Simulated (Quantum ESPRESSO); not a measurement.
**ZnS (F-43m): what a setting does to the phonons**

Aim: how the phonons of ZnS (F-43m) move with one setting, and at what cost.

Method: DFT LDA, scalar-relativistic, plane waves, PseudoDojo norm-conserving pseudopotentials, in Quantum ESPRESSO 7.5.

Report form: the programs' logs are mostly left out.

The database entry behind the starting cell differs from later determinations by our own check (about 0.1 % short), so it need not match the best structure at ambient conditions.

### Step 1. The structure

The structure is cubic, space group F-43m (No. 216). The conventional cell has a = 5.404 Å, b = 5.404 Å, c = 5.404 Å, α = 90.00°, β = 90.00°, γ = 90.00°. Zn has 4 S at 2.34 Å nearest. Nearest to S lie 4 Zn at 2.34 Å. Farther neighbours and most contacts between anions are not listed.

### Step 2. A probe with smearing

A cheap run with smearing and empty bands tells whether the crystal has a gap, which decides between fixed occupations and smearing later on.

probe.in

```
&CONTROL
  calculation = 'scf'
  prefix      = 'x'
  outdir      = './tmp'
  pseudo_dir  = './pseudo'
  tprnfor     = .true.
  tstress     = .true.
  verbosity   = 'high'
/
&SYSTEM
  ibrav       = 0
  nat         = 2
  ntyp        = 2
  ecutwfc     = 84.0
  occupations = 'smearing'
  smearing    = 'gaussian'
  degauss     = 0.01
/
&ELECTRONS
  conv_thr         = 1.0d-07
  mixing_beta      = 0.7
  electron_maxstep = 100
/
ATOMIC_SPECIES
 Zn     65.3800  Zn.upf
 S      32.0600  S.upf
CELL_PARAMETERS angstrom
    -2.702000000    0.000000000    2.702000000
     0.000000000    2.702000000    2.702000000
    -2.702000000    2.702000000    0.000000000
ATOMIC_POSITIONS crystal
 Zn     0.250000000   0.250000000   0.250000000
 S      0.000000000   0.000000000   0.000000000
K_POINTS automatic
 6 6 6 0 0 0
```

Run with:

```
$ OMP_NUM_THREADS=1 mpirun -n 8 pw.x -nk 8 -in probe.in > probe.out
```

Elapsed: 2.9 s, on 8 MPI ranks of Arm Neoverse V2, shared host.

Read from the output:

```yaml
volume_per_atom: 19.73 Å³
pressure: -4.393 GPa
gap_on_the_k_mesh: 1.857 eV
```

A gap of 1.9 eV opens on this mesh, so the crystal is taken as an insulator; the start stands at -4.4 GPa.

### Step 3. Relaxation

The relaxation runs at a cutoff a fifth above that of the response, since stress converges more slowly with the basis than frequencies do. Forces and stress are brought to rest with tight thresholds.

relax.in

```
&CONTROL
  calculation   = 'vc-relax'
  prefix        = 'x'
  outdir        = './tmp'
  pseudo_dir    = './pseudo'
  tprnfor       = .true.
  tstress       = .true.
  forc_conv_thr = 2.0d-05
  etot_conv_thr = 1.0d-07
  nstep         = 40
/
&SYSTEM
  ibrav       = 0
  nat         = 2
  ntyp        = 2
  ecutwfc     = 101
  occupations = 'fixed'
  nbnd        = 15
/
&ELECTRONS
  conv_thr         = 1.0d-11
  mixing_beta      = 0.7
  electron_maxstep = 100
/
&IONS
/
&CELL
  press_conv_thr = 0.2
/
ATOMIC_SPECIES
 Zn     65.3800  Zn.upf
 S      32.0600  S.upf
CELL_PARAMETERS angstrom
    -2.702000000    0.000000000    2.702000000
     0.000000000    2.702000000    2.702000000
    -2.702000000    2.702000000    0.000000000
ATOMIC_POSITIONS crystal
 Zn     0.250000000   0.250000000   0.250000000
 S      0.000000000   0.000000000   0.000000000
K_POINTS automatic
 10 10 10 0 0 0
```

Run with:

```
$ OMP_NUM_THREADS=1 mpirun -n 8 pw.x -nk 8 -in relax.in > relax.out
```

It took 38 s on 8 MPI ranks; 5.1 min of CPU time.

Relaxation path:

```tsv
step	energy less that of the first step (eV)	largest force (eV/Å)	pressure (GPa)	volume (Å³)
1	0.0000	0.0000	-4.45	39.45
2	-0.0204	0.0000	-2.89	38.57
3	-0.0334	0.0000	-0.21	37.26
4	-0.0335	0.0000	0.01	37.16
5	-0.0335	0.0000	0.00	37.17
6	-0.0335	0.0000	0.00	37.17
```

```tsv
conventional cell, symmetrised	before	after	change
a (Å)	5.404	5.298	-2.0 %
b (Å)	5.404	5.298	-2.0 %
c (Å)	5.404	5.298	-2.0 %
volume (Å³/atom)	19.73	18.58	-5.8 %
```

The relaxed structure:

```
Zn S
1.0
    -2.64875    0.00000    2.64875
     0.00000    2.64875    2.64875
    -2.64875    2.64875    0.00000
Zn S
1 1
Direct
  0.25000 0.25000 0.25000
  0.00000 0.00000 0.00000
```

The last row of the table of steps is pw.x's closing run on a basis chosen anew for the final cell, so its energy can jump.

Numbers from this step:

```yaml
volume_per_atom: 18.58 Å³
pressure: 0.001 GPa
gap_on_the_k_mesh: 2.123 eV
```

The volume changes by -5.8 % from the cell with which this run began.

### Step 4. Ground state

Perturbation theory inherits every error of the wavefunctions, so the threshold is set near the limit of the arithmetic. With a gap, occupations are fixed, which also allows the response to an electric field.

scf.in

```
&CONTROL
  calculation = 'scf'
  prefix      = 'x'
  outdir      = './tmp'
  pseudo_dir  = './pseudo'
  tprnfor     = .true.
  tstress     = .true.
/
&SYSTEM
  ibrav       = 0
  nat         = 2
  ntyp        = 2
  ecutwfc     = 84.0
  occupations = 'fixed'
  nbnd        = 15
/
&ELECTRONS
  conv_thr         = 1.0d-12
  mixing_beta      = 0.7
  electron_maxstep = 100
/
ATOMIC_SPECIES
 Zn     65.3800  Zn.upf
 S      32.0600  S.upf
CELL_PARAMETERS angstrom
    -2.648752439    0.000000000    2.648752439
     0.000000000    2.648752439    2.648752439
    -2.648752439    2.648752439    0.000000000
ATOMIC_POSITIONS crystal
 Zn     0.250000000   0.250000000   0.250000000
 S      0.000000000   0.000000000   0.000000000
K_POINTS automatic
 12 12 12 0 0 0
```

Run with:

```
$ OMP_NUM_THREADS=1 mpirun -n 8 pw.x -nk 8 -in scf.in > scf.out
```

Run time: 11 s. Hardware: 8 MPI ranks.

The cell stands at 0.001 GPa, close enough for phonons.

### Step 5. Linear response at Γ

At q = 0 one unit cell holds all displacements; symmetry groups them into irreducible representations that are solved one by one. The response to a field gives ε∞ and the Born charges, which polar modes need.

ph.in

```
phonons
&INPUTPH
  prefix = 'x'
  outdir = './tmp'
  fildyn = 'g.dyn'
  tr2_ph = 1.0d-18
  epsil  = .true.
/
0.000000000000 0.000000000000 0.000000000000
```

Run with:

```
$ OMP_NUM_THREADS=1 mpirun -n 8 ph.x -nk 8 -in ph.in > ph.out
```

Elapsed: 5.2 min, on 8 MPI ranks; 42 min of CPU time.

Read from the output:

```
miss of the charge sum rule                                       : 0.001010 e
largest acoustic frequency at the zone centre before the sum rule : 2.83 cm⁻¹
highest optical zone-centre mode (no LO-TO term)                  : 291.2 cm⁻¹
lowest optical zone-centre mode                                   : 291.2 cm⁻¹
mean high-frequency dielectric constant                           : 6.227
largest Born charge in size (third of the trace)                  : 1.909 e
```

Born charge (rows field, columns displacement), before the sum rule (e), principal values of the symmetric part by kind of site:

```tsv
atom	atoms with these values	low	middle	high	mean
Zn1	1	1.91	1.91	1.91	1.91
S2	1	-1.91	-1.91	-1.91	-1.91
```

In full for Zn1:

```
1.91 0.00 0.00
0.00 1.91 0.00
0.00 0.00 1.91
```

High-frequency dielectric tensor:

```
6.23 0.00 0.00
0.00 6.23 0.00
0.00 0.00 6.23
```

The acoustic modes at Γ come out as far as 2.8 cm⁻¹ from zero, where they should vanish, a small numerical error; the Born charges miss their sum rule by 0.0010 e, which is good.

### Step 6. Zone-centre analysis

A rigid shift of the crystal must cost nothing, but grids and finite bases break this; the acoustic sum rule is imposed before the matrix is diagonalised again. With Born charges the intensities follow, and the static dielectric tensor.

dynmat.in

```
&INPUT
  fildyn = 'g.dyn'
  asr    = 'simple'
  fileig = 'dynmat.eig'
  lperm  = .true.
/
```

Run with:

```
$ dynmat.x -in dynmat.in > dynmat.out
```

The job ended after 0.54 s (1 thread).

This step gave:

```
mean static dielectric constant : 8.871
```

Unit eigenvectors of the mass-weighted matrix after the sum rule; no LO-TO term. The modes at Γ (shares of kinetic energy by element, %):

```tsv
mode	frequency (cm⁻¹)	symmetry	Zn %	S %
1	0.0	acoustic	67	33
2	0.0	acoustic	67	33
3	0.0	acoustic	67	33
4	291.2	T2	33	67
5	291.2	T2	33	67
6	291.2	T2	33	67
```

Displacements in mode 6 (291.2 cm⁻¹), the largest set to 1:
```
Zn1 -0.49  0.43 -0.14
S2   1.00 -0.89  0.29
```

Degenerate modes summed, no LO-TO term. Infrared lines, with heights relative to the strongest:

```tsv
position (cm⁻¹)	lines merged	label	IR intensity, relative
291	3	T2	100
```

Static dielectric tensor (ions relaxed, fixed cell):

```
8.87 0.00 0.00
0.00 8.87 0.00
0.00 0.00 8.87
```

The rule moves no optical mode by more than 0.1 cm⁻¹.

### Step 7. Modes along a direction of q (1 0 0)

A longitudinal polar mode sets up a macroscopic field that stiffens it; the term hangs on the direction from which q goes to zero.

dynmat.in

```
&INPUT
  fildyn = 'g.dyn'
  asr    = 'simple'
  fileig = 'dynmat.eig'
  q(1)   = 1.0
  q(2)   = 0.0
  q(3)   = 0.0
/
```

Run with:

```
$ dynmat.x -in dynmat.in > dynmat.out
```

Elapsed: 0.51 s, on 1 thread.

Numbers from this step:

```yaml
highest_mode_moved_by_the_lo_to_term: 347.5 cm⁻¹
```

Zone-centre frequencies as printed; negative means imaginary. Modes:

```tsv
mode	frequency (cm⁻¹)
1	0
2	0
3	0
4	291.2
5	291.2
6	347.5
```

The field moves one mode, from 291 to 348 cm⁻¹; the others stay.

### Step 8. Self-consistent run for the response, cutoff 29 Ry

Energy, stress and frequencies converge at unlike rates, so the cutoff is scanned on the frequencies themselves.

scf.in, as its differences from that of step 4:

```diff
@@ -12,3 +12,3 @@
   ntyp        = 2
-  ecutwfc     = 84.0
+  ecutwfc     = 29.0
   occupations = 'fixed'
```

Run with:

```
$ OMP_NUM_THREADS=1 mpirun -n 8 pw.x -nk 8 -in scf.in > scf.out
```

It took 2.3 s on 8 MPI ranks.

### Step 9. Zone-centre response, cutoff 29 Ry

It starts from a fresh copy of the ground state of step 8.

ph.in, as its differences from that of step 5:

```diff
@@ -4,3 +4,3 @@
   outdir = './tmp'
-  fildyn = 'g.dyn'
+  fildyn = 's.dyn'
   tr2_ph = 1.0d-18
```

Run with:

```
$ OMP_NUM_THREADS=1 mpirun -n 8 ph.x -nk 8 -in ph.in > ph.out
```

The job ended after 40 s (8 MPI ranks; 5.4 min of CPU time).

### Step 10. Self-consistent run for the response, cutoff 42 Ry

scf.in, as its differences from that of step 8:

```diff
@@ -12,3 +12,3 @@
   ntyp        = 2
-  ecutwfc     = 29.0
+  ecutwfc     = 42.0
   occupations = 'fixed'
```

Run with:

```
$ OMP_NUM_THREADS=1 mpirun -n 8 pw.x -nk 8 -in scf.in > scf.out
```

The job ended after 3.7 s (8 MPI ranks; 29 s of CPU time).

### Step 11. Zone-centre response, cutoff 42 Ry

It starts from a fresh copy of the ground state of step 10.

ph.in is that of step 9.

Run with:

```
$ OMP_NUM_THREADS=1 mpirun -n 8 ph.x -nk 8 -in ph.in > ph.out
```

Wall time 78 s (8 MPI ranks); 10 min of CPU time.

### Step 12. Ground state, cutoff 55 Ry

scf.in, as its differences from that of step 10:

```diff
@@ -12,3 +12,3 @@
   ntyp        = 2
-  ecutwfc     = 42.0
+  ecutwfc     = 55.0
   occupations = 'fixed'
```

Run with:

```
$ OMP_NUM_THREADS=1 mpirun -n 8 pw.x -nk 8 -in scf.in > scf.out
```

Elapsed: 5.5 s, on 8 MPI ranks; 42 s of CPU time.

### Step 13. Linear response at Γ, cutoff 55 Ry

It starts from a fresh copy of the ground state of step 12.

ph.in is that of step 11.

Run with:

```
$ OMP_NUM_THREADS=1 mpirun -n 8 ph.x -nk 8 -in ph.in > ph.out
```

It took 2.2 min on 8 MPI ranks.

### Step 14. Ground state, cutoff 67 Ry

scf.in, as its differences from that of step 12:

```diff
@@ -12,3 +12,3 @@
   ntyp        = 2
-  ecutwfc     = 55.0
+  ecutwfc     = 67.0
   occupations = 'fixed'
```

Run with:

```
$ OMP_NUM_THREADS=1 mpirun -n 8 pw.x -nk 8 -in scf.in > scf.out
```

Elapsed: 6.8 s, on 8 MPI ranks.

### Step 15. Zone-centre response, cutoff 67 Ry

It starts from a fresh copy of the ground state of step 14.

ph.in is that of step 13.

Run with:

```
$ OMP_NUM_THREADS=1 mpirun -n 8 ph.x -nk 8 -in ph.in > ph.out
```

Run time: 2.9 min. Hardware: 8 MPI ranks; 23 min of CPU time.

The highest optical mode without the LO-TO term lies at 291.1 cm⁻¹, +1.3 from the run before.

### Step 16. Zone-centre response, cutoff 84 Ry

It starts from a fresh copy of the ground state of step 4.

ph.in is that of step 15.

Wall time 5.3 min (8 MPI ranks).

The highest optical mode without the LO-TO term lies at 291.2 cm⁻¹, +0.1 from the run before.

### Step 17. Ground state, cutoff 105 Ry

scf.in, as its differences from that of step 14:

```diff
@@ -12,3 +12,3 @@
   ntyp        = 2
-  ecutwfc     = 67.0
+  ecutwfc     = 105.0
   occupations = 'fixed'
```

Run with:

```
$ OMP_NUM_THREADS=1 mpirun -n 8 pw.x -nk 8 -in scf.in > scf.out
```

The job ended after 12 s (8 MPI ranks).

### Step 18. Linear response at Γ, cutoff 105 Ry

It starts from a fresh copy of the ground state of step 17.

ph.in is that of step 16.

Run with:

```
$ OMP_NUM_THREADS=1 mpirun -n 8 ph.x -nk 8 -in ph.in > ph.out
```

Run time: 5.8 min. Hardware: 8 MPI ranks; 46 min of CPU time.

The highest optical mode without the LO-TO term lies at 291.2 cm⁻¹, +0.0 from the run before.

### Step 19. The series together: ecutwfc

No sum rule. Series, by row:

```tsv
ecutwfc (Ry)	mode 1 (cm⁻¹)	mode 2 (cm⁻¹)	mode 3 (cm⁻¹)	mode 4 (cm⁻¹)	mode 5 (cm⁻¹)	mode 6 (cm⁻¹)	mean ε∞	pressure (GPa)	CPU time (s)
29	-9.04	-9.04	-9.04	192.5	192.5	192.5	18.26	-1844	338.6
42	-5.69	-5.69	-5.69	294.7	294.7	294.7	6.447	-615.6	648.7
55	-3.24	-3.24	-3.24	289.7	289.7	289.7	6.237	-101.9	1103
67	0.49	0.49	0.49	291.1	291.1	291.1	6.228	-7.9	1463
84	2.83	2.83	2.83	291.2	291.2	291.2	6.227	0	2603
105	2.92	2.92	2.92	291.2	291.2	291.2	6.227	0	2883
```

Shifts of the modes along the series. Frequency less that of the tightest run, optical mode 1 against ecutwfc:

```tsv
ecutwfc (Ry)	frequency less that of the tightest run, optical mode 1 (cm⁻¹)
29.0	-98.7
42.0	3.52
55.0	-1.46
67.0	-0.14
84.0	0
105.0	0
```

The loosest runs are far off; in its optical modes the run next to the reference lies 0.00 cm⁻¹ from it.

### Step 20. Ground state, k mesh 2×2×2

scf.in, as its differences from that of step 17:

```diff
@@ -12,3 +12,3 @@
   ntyp        = 2
-  ecutwfc     = 105.0
+  ecutwfc     = 84.0
   occupations = 'fixed'
@@ -32,2 +32,2 @@
 K_POINTS automatic
- 12 12 12 0 0 0
+ 2 2 2 0 0 0
```

Run with:

```
$ OMP_NUM_THREADS=1 mpirun -n 8 pw.x -nk 2 -in scf.in > scf.out
```

Run time: 1.5 s. Hardware: 8 MPI ranks; 11 s of CPU time.

### Step 21. Zone-centre response, k mesh 2×2×2

The response is a sum over the zone, so the k mesh is scanned at a fixed cell.

It starts from a fresh copy of the ground state of step 20.

ph.in is that of step 18.

Run with:

```
$ OMP_NUM_THREADS=1 mpirun -n 8 ph.x -nk 2 -in ph.in > ph.out
```

It took 27 s on 8 MPI ranks; 3.6 min of CPU time.

### Step 22. Self-consistent run for the response, k mesh 3×3×3

scf.in, as its differences from that of step 20:

```diff
@@ -32,2 +32,2 @@
 K_POINTS automatic
- 2 2 2 0 0 0
+ 3 3 3 0 0 0
```

Run with:

```
$ OMP_NUM_THREADS=1 mpirun -n 8 pw.x -nk 4 -in scf.in > scf.out
```

Wall time 1.6 s (8 MPI ranks); 11 s of CPU time.

### Step 23. Zone-centre response, k mesh 3×3×3

It starts from a fresh copy of the ground state of step 22.

ph.in is that of step 21.

Run with:

```
$ OMP_NUM_THREADS=1 mpirun -n 8 ph.x -nk 4 -in ph.in > ph.out
```

Run time: 24 s. Hardware: 8 MPI ranks.

### Step 24. Ground state, k mesh 4×4×4

scf.in, as its differences from that of step 22:

```diff
@@ -32,2 +32,2 @@
 K_POINTS automatic
- 3 3 3 0 0 0
+ 4 4 4 0 0 0
```

Run with:

```
$ OMP_NUM_THREADS=1 mpirun -n 8 pw.x -nk 8 -in scf.in > scf.out
```

Elapsed: 2.1 s, on 8 MPI ranks; 16 s of CPU time.

### Step 25. Zone-centre response, k mesh 4×4×4

It starts from a fresh copy of the ground state of step 24.

ph.in is that of step 23.

Run with:

```
$ OMP_NUM_THREADS=1 mpirun -n 8 ph.x -nk 8 -in ph.in > ph.out
```

Wall time 37 s (8 MPI ranks).

### Step 26. Ground state, k mesh 6×6×6

scf.in, as its differences from that of step 24:

```diff
@@ -32,2 +32,2 @@
 K_POINTS automatic
- 4 4 4 0 0 0
+ 6 6 6 0 0 0
```

Run with:

```
$ OMP_NUM_THREADS=1 mpirun -n 8 pw.x -nk 8 -in scf.in > scf.out
```

Elapsed: 3 s, on 8 MPI ranks.

### Step 27. Zone-centre response, k mesh 6×6×6

It starts from a fresh copy of the ground state of step 26.

ph.in is that of step 25.

Run with:

```
$ OMP_NUM_THREADS=1 mpirun -n 8 ph.x -nk 8 -in ph.in > ph.out
```

The job ended after 67 s (8 MPI ranks; 9 min of CPU time).

### Step 28. Ground state, k mesh 8×8×8

scf.in, as its differences from that of step 26:

```diff
@@ -32,2 +32,2 @@
 K_POINTS automatic
- 6 6 6 0 0 0
+ 8 8 8 0 0 0
```

Run with:

```
$ OMP_NUM_THREADS=1 mpirun -n 8 pw.x -nk 8 -in scf.in > scf.out
```

Run time: 4.8 s. Hardware: 8 MPI ranks; 37 s of CPU time.

### Step 29. Linear response at Γ, k mesh 8×8×8

It starts from a fresh copy of the ground state of step 28.

ph.in is that of step 27.

Run with:

```
$ OMP_NUM_THREADS=1 mpirun -n 8 ph.x -nk 8 -in ph.in > ph.out
```

The job ended after 2.2 min (8 MPI ranks; 17 min of CPU time).

### Step 30. Linear response at Γ, k mesh 12×12×12

It starts from a fresh copy of the ground state of step 4.

ph.in is that of step 29.

The job ended after 4.4 min (8 MPI ranks).

The run was cut off at its time limit.

### Step 31. Self-consistent run for the response, k mesh 16×16×16

scf.in, as its differences from that of step 28:

```diff
@@ -32,2 +32,2 @@
 K_POINTS automatic
- 8 8 8 0 0 0
+ 16 16 16 0 0 0
```

Run with:

```
$ OMP_NUM_THREADS=1 mpirun -n 8 pw.x -nk 8 -in scf.in > scf.out
```

Wall time 19 s (8 MPI ranks).

### Step 32. Linear response at Γ, k mesh 16×16×16

It starts from a fresh copy of the ground state of step 31.

ph.in is that of step 30.

Run with:

```
$ OMP_NUM_THREADS=1 mpirun -n 8 ph.x -nk 8 -in ph.in > ph.out
```

The job ended after 7.4 min (8 MPI ranks).

The run was cut off at its time limit.

### Step 33. The series together: k divisions

No sum rule. Series, by row:

```tsv
k divisions (longest)	mode 1 (cm⁻¹)	mode 2 (cm⁻¹)	mode 3 (cm⁻¹)	mode 4 (cm⁻¹)	mode 5 (cm⁻¹)	mode 6 (cm⁻¹)	mean ε∞	pressure (GPa)	CPU time (s)
2	2.28	2.28	2.28	295	295	295	27.36	6.57	229.2
3	3.03	3.03	3.03	291.9	291.9	291.9	12.49	1.51	199.3
4	1.75	1.75	1.75	291.4	291.4	291.4	8.722	0.38	309
6	-1.32	-1.32	-1.32	291.2	291.2	291.2	6.746	0.03	559.9
8	-2.83	-2.83	-2.83	291.2	291.2	291.2	6.348	0	1077
```

Shifts of the modes along the series. Frequency less that of the tightest run, optical mode 1 against k divisions:

```tsv
k divisions	frequency less that of the tightest run, optical mode 1 (cm⁻¹)
2.00	3.81
3.00	0.72
4.00	0.22
6.00	0.02
8.00	0
```

The optical modes lie up to 3.8 cm⁻¹ from the reference run of the series, and 0.02 cm⁻¹ in the run next to it. These are the frequencies of ph.x before the sum rule.

### Step 34. Self-consistent run for the response, ecutrho 336 Ry

scf.in, as its differences from that of step 31:

```diff
@@ -32,2 +32,2 @@
 K_POINTS automatic
- 16 16 16 0 0 0
+ 12 12 12 0 0 0
```

Run with:

```
$ OMP_NUM_THREADS=1 mpirun -n 8 pw.x -nk 8 -in scf.in > scf.out
```

Elapsed: 10 s, on 8 MPI ranks.

### Step 35. Linear response at Γ, ecutrho 336 Ry

The density cutoff sets the real-space grid. Four times the wave cutoff is exact for the density of norm-conserving files; finer grids help exchange and correlation, core corrections and augmentation charges.

It starts from a fresh copy of the ground state of step 34.

ph.in is that of step 32.

Run with:

```
$ OMP_NUM_THREADS=1 mpirun -n 8 ph.x -nk 8 -in ph.in > ph.out
```

Wall time 74 s (8 MPI ranks).

The run was cut off at its time limit.

### Step 36. Self-consistent run for the response, ecutrho 504 Ry

scf.in, as its differences from that of step 34:

```diff
@@ -13,2 +13,3 @@
   ecutwfc     = 84.0
+  ecutrho     = 504.0
   occupations = 'fixed'
```

Run with:

```
$ OMP_NUM_THREADS=1 mpirun -n 8 pw.x -nk 8 -in scf.in > scf.out
```

Wall time 10 s (8 MPI ranks); 80 s of CPU time.

### Step 37. Linear response at Γ, ecutrho 504 Ry

It starts from a fresh copy of the ground state of step 36.

ph.in is that of step 35.

Run with:

```
$ OMP_NUM_THREADS=1 mpirun -n 8 ph.x -nk 8 -in ph.in > ph.out
```

Run time: 85 s. Hardware: 8 MPI ranks.

The run was cut off at its time limit.

### Step 38. Ground state, ecutrho 672 Ry

scf.in, as its differences from that of step 36:

```diff
@@ -13,3 +13,3 @@
   ecutwfc     = 84.0
-  ecutrho     = 504.0
+  ecutrho     = 672.0
   occupations = 'fixed'
```

Run with:

```
$ OMP_NUM_THREADS=1 mpirun -n 8 pw.x -nk 8 -in scf.in > scf.out
```

It took 10 s on 8 MPI ranks.

### Step 39. Linear response at Γ, ecutrho 672 Ry

It starts from a fresh copy of the ground state of step 38.

ph.in is that of step 37.

Run with:

```
$ OMP_NUM_THREADS=1 mpirun -n 8 ph.x -nk 8 -in ph.in > ph.out
```

It took 1.7 min on 8 MPI ranks.

The run was cut off at its time limit.

### Step 40. Self-consistent run for the response, ecutrho 840 Ry

scf.in, as its differences from that of step 38:

```diff
@@ -13,3 +13,3 @@
   ecutwfc     = 84.0
-  ecutrho     = 672.0
+  ecutrho     = 840.0
   occupations = 'fixed'
```

Run with:

```
$ OMP_NUM_THREADS=1 mpirun -n 8 pw.x -nk 8 -in scf.in > scf.out
```

Run time: 11 s. Hardware: 8 MPI ranks; 89 s of CPU time.

(Part 1 of 2 ends here.)

[Host names and launcher messages were left out of these logs when they were recorded.]

[Logs are printed without paths, hosts, clocks, repeated set-up lines and the standing remarks that a program may print on its own settings, such as how far it seeks lower states.]

[Hosts, paths, dates, database ids (printed as entryN), source tags and the programs' standing remarks are cut or masked in the printed files.]
